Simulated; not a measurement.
## AlRu (Pm-3m): optical mode 2 T1u, singlet against strain, fitted and tested on a withheld row

System: AlRu (Pm-3m), 1 Al and 1 Ru in the cell. From the study “AlRu (Pm-3m): modes against biaxial strain in the (111) plane”.

Method: DFT PBEsol, scalar-relativistic, plane waves, PAW; PAW set soft_1. Settings shared by all rows: cutoff 420 eV. These are harmonic frequencies at zero temperature: anharmonic shifts, linewidths and thermal expansion are left out. The runs are without spin polarisation, although the cell has an odd electron count. The PAW files were made for PBE; the program adapts parts of them to the functional of the run, but their partial waves stay those of PBE, an approximation that was not tested in this session. Only the zone centre was solved, so an instability at another wavevector cannot show here.

Optical modes are counted from below at rest and tracked from member to member by their patterns, and modes that stay within 0.3 cm⁻¹ of each other stand once; labels, where given, are those at rest; the edges not held and the atoms are relaxed in each cell; all runs use 16×16×16 k points and Methfessel-Paxton smearing of 0.2 eV.

Results; the value marked ? is withheld:

```csv
strain (%),"optical mode 2 T1u, singlet (cm⁻¹)"
-4,291.20
-3,299.39
-2,307.18
-1,314.55
0,?
1,327.91
2,333.90
3,339.43
4,344.52
```

Q: Fit the rows given and predict the optical mode 2 T1u, singlet at strain = 0 %.

**Law.** A mode that keeps its pattern shifts smoothly with strain, linearly at first; a cubic holds the slope and its change. In symbols, ω = c0 + c1 x + c2 x² + c3 x³, x in %, with optical mode 2 T1u, singlet in cm⁻¹.

**Fit.** Least squares on 8 rows gives c0 = 321.444, c1 = 6.6839, c2 = -0.2245 and c3 = -0.0011785.

```csv
strain (%),computed,fit,computed − fit
-4,291.20,291.192,0.008
-3,299.39,299.404,-0.014
-2,307.18,307.188,-0.008
-1,314.55,314.537,0.013
1,327.91,327.902,0.008
2,333.90,333.904,-0.004
3,339.43,339.443,-0.013
4,344.52,344.512,0.008
```

At zero strain the mode shifts by 6.68 cm⁻¹, or 2.08 %, for each percent of strain.

**Prediction.** At strain = 0 % the law predicts 321.444 cm⁻¹. The computed value is 321.47 cm⁻¹, 0.026 above the prediction (under 0.1 % of it). The row lies between fitted rows, so this is an interpolation. The miss is 2.6 times the rms residual of the fit, 0.010.

Measured cost of this study's runs, whether or not they are used above (PBEsol, AlRu, 2 atoms, cutoff 420 eV), all on 4 threads of Arm Neoverse V1, shared host:

| run | k-mesh | runs | wall time |
| --- | --- | --- | --- |
| cell relaxation | 14×14×14 | 1 | 3.2 s |
| cell relaxation | 16×16×16 | 9 | 3.6 to 13 s each |
| DFPT phonons | 16×16×16 | 9 | 9.5 to 29 s each |

[Logs are printed without paths, hosts, clocks, repeated set-up lines and the standing remarks that a program may print on its own settings, such as how far it seeks lower states.]

[Hosts, paths, dates, database ids (printed as entryN), source tags and the programs' standing remarks are cut or masked in the printed files.]
